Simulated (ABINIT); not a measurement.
**NaH (Fm-3m): G0W0 in ABINIT against the k mesh**

How does the gap of NaH (Fm-3m) converge in the k mesh?

Method: PBE and many-body steps on it, plane waves, in ABINIT 10.8.3.

Report form: the programs' logs are mostly left out.

## Step 1: The starting structure

Symmetry: Fm-3m, No. 225, cubic system. The conventional cell has a = 4.773 Å, b = 4.773 Å, c = 4.773 Å, α = 90.00°, β = 90.00°, γ = 90.00°. Nearest to Na lie 6 H at 2.39 Å. H has 6 Na at 2.39 Å nearest. Farther neighbours are not listed.

The cell and positions are those that the Materials Project relaxed with its own functionals (PBE, PBE+U or r2SCAN), kept fixed.

## Step 2: Empty states on the mesh, 4×4×4 mesh, 94 bands

This step: ABINIT 10.8.3; DFT, PBE, plane waves, norm-conserving pseudopotentials.

The sums over transitions need many empty states on a uniform mesh; this step solves for them.

Input file run.abi:

```
acell 3*1.0 Angstrom
rprim 
  -0.000000000000 2.386421665200 2.386421665200
  2.386421665200 -0.000000000000 2.386421665200
  2.386421665200 2.386421665200 -0.000000000000
ntypat 2
znucl 11 1
natom 2
typat 1 2
xred 
  0.000000000000 0.000000000000 0.000000000000
  0.500000000000 0.500000000000 0.500000000000
pp_dirpath "pseudos"
pseudos "Na.upf, H.upf"
ecut 38
ngkpt 4 4 4
nshiftk 1
shiftk 0 0 0
kptopt 1
chksymbreak 0
irdden 1
istwfk *1
nband 94
prtvol 0
optdriver 6
gwr_task "HDIAGO"
paral_kgb 0
occopt 1
indata_prefix "in"
outdata_prefix "out"
tmpdata_prefix "tmp"
```

Launch:

```console
> OMP_NUM_THREADS=1 mpirun -n 4 abinit run.abi > log
```

Elapsed: 17 s, on 4 MPI ranks of Arm Neoverse V1, shared host; peak memory 1.1 GiB; 69 s of CPU time.

This step gave:

| Property | Result |
| --- | --- |
| gap | 3.829 eV |
| k of the valence top | -0.25, 0.5, 0.25 |
| k of the conduction bottom | 0.5, 0, 0 |
| least direct gap | 4.708 eV |
| k points computed | 8 |
| lowest point of the top converged band, above the valence top | 110.5533 eV |

On this mesh the gap is 3.829 eV.

The density comes from a self-consistent run that is not shown.

## Step 3: Empty states on the mesh, 2×2×2 mesh, 29 bands

run.abi: that of step 2 with these lines changed.

```diff
@@ -15,3 +15,3 @@
 ecut 38
-ngkpt 4 4 4
+ngkpt 2 2 2
 nshiftk 1
@@ -20,10 +20,10 @@
 chksymbreak 0
+iscf -2
 irdden 1
 istwfk *1
-nband 94
+nband 29
+nbdbuf 4
+tolwfr 1e-09
+nstep 60
 prtvol 0
-optdriver 6
-gwr_task "HDIAGO"
-paral_kgb 0
-occopt 1
 indata_prefix "in"
```

Run time: 2.4 s. Hardware: 4 MPI ranks; peak memory 0.07 GiB.

Numbers from this step:

- gap: 4.012 eV
- k of the valence top: 0.5, 0.5, 0
- k of the conduction bottom: 0.5, 0, 0
- least direct gap: 4.708 eV
- k points computed: 3
- lowest point of the top converged band, above the valence top: 38.39 eV

On this mesh the gap is 4.012 eV.

## Step 4: Empty states on the mesh, 6×6×6 mesh, 29 bands

run.abi: that of step 3 with these lines changed.

```diff
@@ -15,3 +15,3 @@
 ecut 38
-ngkpt 2 2 2
+ngkpt 6 6 6
 nshiftk 1
```

Elapsed: 4.3 s, on 4 MPI ranks; peak memory 0.25 GiB.

This step gave:

```yaml
gap: 3.877 eV
k_of_the_valence_top: -0.3333, 0.5, 0.1667
k_of_the_conduction_bottom: 0.5, 0, 0
least_direct_gap: 4.708 eV
k_points_computed: 16
lowest_point_of_the_top_converged_band_above_the_valence_top: 38.26 eV
```

On this mesh the gap is 3.877 eV.

## Step 5: Screening, 2×2×2 mesh, 25 bands, screening to 130.6 eV

The RPA dielectric matrix is built and inverted for each q.

This step: RPA screening on PBE, plane waves, norm-conserving pseudopotentials.

run.abi: that of step 4 with these lines changed.

```diff
@@ -15,3 +15,3 @@
 ecut 38
-ngkpt 6 6 6
+ngkpt 2 2 2
 nshiftk 1
@@ -20,10 +20,11 @@
 chksymbreak 0
-iscf -2
-irdden 1
 istwfk *1
-nband 29
-nbdbuf 4
-tolwfr 1e-09
-nstep 60
-prtvol 0
+occopt 1
+irdwfk 1
+optdriver 3
+nband 25
+ecuteps 4.8
+inclvkb 2
+awtr 1
+symchi 1
 indata_prefix "in"
```

Wall time 1.8 s (4 MPI ranks); peak memory 0.08 GiB.

Numbers from this step:

| Quantity | Value |
| --- | --- |
| ε∞ with local fields, on this mesh, along the program's q direction | 5.133 |
| the same without local fields | 5.793 |
| plasma frequency | 22.52 eV |
| plane waves in the screening matrix | 89 |

Local fields lower ε∞ by 11 %. On a Γ-centred mesh this coarse the value itself is usually too large, while a short band sum pulls it down.

## Step 6: 2×2×2

This step: G0W0 on PBE, plane waves, norm-conserving pseudopotentials.

run.abi: that of step 5 with these lines changed.

```diff
@@ -23,8 +23,19 @@
 irdwfk 1
-optdriver 3
+optdriver 4
 nband 25
+gwcalctyp 0
+ecutsigx 38
+symsigma 1
+nkptgw 3
+kptgw 
+  0.5000000000 0.5000000000 0.0000000000
+  0.5000000000 0.0000000000 0.0000000000
+  0.0000000000 0.0000000000 0.0000000000
+bdgw 
+  3 7
+  3 7
+  2 9
 ecuteps 4.8
-inclvkb 2
-awtr 1
-symchi 1
+irdscr 1
+ppmodel 1
 indata_prefix "in"
```

It took 2.2 s on 4 MPI ranks; peak memory 0.11 GiB; 8.7 s of CPU time.

Numbers from this step:

```
G0W0 gap on the points computed              : 5.657 eV
starting gap on the mesh                     : 4.012 eV
k of the valence top                         : 0.5, 0.5, 0
k of the conduction bottom                   : 0.5, 0, 0
Z at the valence top                         : 0.78
Z at the conduction bottom                   : 0.812
least direct G0W0 gap on the computed points : 6.426 eV
```

## Step 7: Screening, 4×4×4 mesh, 25 bands, screening to 130.6 eV

This step: RPA screening on PBE, plane waves, norm-conserving pseudopotentials.

run.abi: that of step 6 with these lines changed.

```diff
@@ -15,3 +15,3 @@
 ecut 38
-ngkpt 2 2 2
+ngkpt 4 4 4
 nshiftk 1
@@ -23,19 +23,8 @@
 irdwfk 1
-optdriver 4
+optdriver 3
 nband 25
-gwcalctyp 0
-ecutsigx 38
-symsigma 1
-nkptgw 3
-kptgw 
-  0.5000000000 0.5000000000 0.0000000000
-  0.5000000000 0.0000000000 0.0000000000
-  0.0000000000 0.0000000000 0.0000000000
-bdgw 
-  3 7
-  3 7
-  2 9
 ecuteps 4.8
-irdscr 1
-ppmodel 1
+inclvkb 2
+awtr 1
+symchi 1
 indata_prefix "in"
```

Elapsed: 3 s, on 4 MPI ranks; peak memory 0.09 GiB; 12 s of CPU time.

Numbers from this step:

```
ε∞ with local fields, on this mesh, along the program's q direction : 2.870
the same without local fields                                       : 3.180
plasma frequency                                                    : 22.52 eV
plane waves in the screening matrix                                 : 89
```

## Step 8: 4×4×4

The self-energy is evaluated for the states that the input lists, and the levels follow from it, in one-shot runs by the linearised quasiparticle equation.

This step: G0W0 on PBE, plane waves, norm-conserving pseudopotentials.

run.abi: that of step 7 with these lines changed.

```diff
@@ -23,8 +23,19 @@
 irdwfk 1
-optdriver 3
+optdriver 4
 nband 25
+gwcalctyp 0
+ecutsigx 38
+symsigma 1
+nkptgw 3
+kptgw 
+  -0.2500000000 0.5000000000 0.2500000000
+  0.5000000000 0.0000000000 0.0000000000
+  0.0000000000 0.0000000000 0.0000000000
+bdgw 
+  4 7
+  3 7
+  2 9
 ecuteps 4.8
-inclvkb 2
-awtr 1
-symchi 1
+irdscr 1
+ppmodel 1
 indata_prefix "in"
```

Elapsed: 3 s, on 4 MPI ranks; peak memory 0.13 GiB; 11 s of CPU time.

Numbers from this step:

```
G0W0 gap on the points computed              : 5.965 eV
starting gap on the mesh                     : 3.829 eV
k of the valence top                         : -0.25, 0.5, 0.25
k of the conduction bottom                   : 0.5, 0, 0
Z at the valence top                         : 0.769
Z at the conduction bottom                   : 0.83
least direct G0W0 gap on the computed points : 6.947 eV
```

The gap on the mesh goes from 3.83 eV to 5.96 eV, a correction of +2.14 eV.

## Step 9: Screening, 6×6×6 mesh, 25 bands, screening to 130.6 eV

This step: RPA screening on PBE, plane waves, norm-conserving pseudopotentials.

run.abi: that of step 8 with these lines changed.

```diff
@@ -15,3 +15,3 @@
 ecut 38
-ngkpt 4 4 4
+ngkpt 6 6 6
 nshiftk 1
@@ -23,19 +23,8 @@
 irdwfk 1
-optdriver 4
+optdriver 3
 nband 25
-gwcalctyp 0
-ecutsigx 38
-symsigma 1
-nkptgw 3
-kptgw 
-  -0.2500000000 0.5000000000 0.2500000000
-  0.5000000000 0.0000000000 0.0000000000
-  0.0000000000 0.0000000000 0.0000000000
-bdgw 
-  4 7
-  3 7
-  2 9
 ecuteps 4.8
-irdscr 1
-ppmodel 1
+inclvkb 2
+awtr 1
+symchi 1
 indata_prefix "in"
```

Run time: 11 s. Hardware: 4 MPI ranks; peak memory 0.47 GiB.

Numbers from this step:

```
ε∞ with local fields, on this mesh, along the program's q direction : 2.842
the same without local fields                                       : 3.151
plasma frequency                                                    : 22.52 eV
plane waves in the screening matrix                                 : 89
```

## Step 10: 6×6×6

This step: G0W0 on PBE, plane waves, norm-conserving pseudopotentials.

run.abi: that of step 9 with these lines changed.

```diff
@@ -23,8 +23,19 @@
 irdwfk 1
-optdriver 3
+optdriver 4
 nband 25
+gwcalctyp 0
+ecutsigx 38
+symsigma 1
+nkptgw 3
+kptgw 
+  -0.3333333333 0.5000000000 0.1666666667
+  0.5000000000 0.0000000000 0.0000000000
+  0.0000000000 0.0000000000 0.0000000000
+bdgw 
+  4 7
+  3 7
+  2 9
 ecuteps 4.8
-inclvkb 2
-awtr 1
-symchi 1
+irdscr 1
+ppmodel 1
 indata_prefix "in"
```

Run time: 5.2 s. Hardware: 4 MPI ranks; peak memory 0.45 GiB.

This step gave:

```yaml
g0w0_gap_on_the_points_computed: 6.042 eV
starting_gap_on_the_mesh: 3.877 eV
k_of_the_valence_top: -0.3333, 0.5, 0.1667
k_of_the_conduction_bottom: 0.5, 0, 0
least_direct_g0w0_gap_on_the_computed_points: 6.962 eV
```

Against the run before, the gap moves by +0.077 eV.

## Step 11: Side by side

Times are wall times on 4 MPI ranks of Arm Neoverse V1, shared host, good to a factor of about two. A run's time includes the screening step that it read.

| run | mesh | bands | screening cutoff (eV) | DFT gap (eV) | gap on the mesh (eV) | direct (eV) | ε∞ used | time |
| --- | --- | --- | --- | --- | --- | --- | --- | --- |
| 2×2×2 | 2×2×2 | 25 | 130.6 | 4.012 | 5.657 | 6.426 | 5.13 | 4.1 s |
| 4×4×4 | 4×4×4 | 25 | 130.6 | 3.829 | 5.965 | 6.947 | 2.87 | 5.9 s |
| 6×6×6 | 6×6×6 | 25 | 130.6 | 3.877 | 6.042 | 6.962 | 2.84 | 16 s |

## Step 12: Results

| Item | Value |
| --- | --- |
| 2×2×2 | 5.657 eV |
| 4×4×4 | 5.965 eV |
| 6×6×6 | 6.042 eV |
| known limits | not at the basis limit; coarse k mesh |

In words: The setting moved: k mesh. From 2×2×2 to 6×6×6 the gap moves by +0.38 eV, for 3.9 times the time. The last step still moves it by +0.077 eV. Bands and screening cutoff are coupled, so a series along one setting does not show full convergence. Bands and cutoff are finite, so the gap is not at the basis limit. The miss can reach some tenths of an eV and take either sign; the mesh is an error of its own. The 2×2×2 mesh is coarse for this cell, which bears on the long-range parts of exchange and screening.

[Paths, hosts, dates, memory and timing lines, banners, echoed tables and standing remarks are left out of the program output.]

[Logs are printed without paths, hosts, clocks, repeated set-up lines and the standing remarks that a program may print on its own settings, such as how far it seeks lower states.]

[Runs of the session that timed out or met a known fault of the program may be left out.]

[Hosts, paths, dates, database ids (printed as entryN), source tags and the programs' standing remarks are cut or masked in the printed files.]

[G0W0 gaps are taken among the corrected bands and points alone; a level outside them can change the order at an edge.]

[Where the unnamed code stands beside ABINIT at settings called matched, ABINIT's density can come from a denser mesh and the files from another edition; pairs whose starting gaps differed by over 0.03 eV were left out, so agreement reads better than it is.]
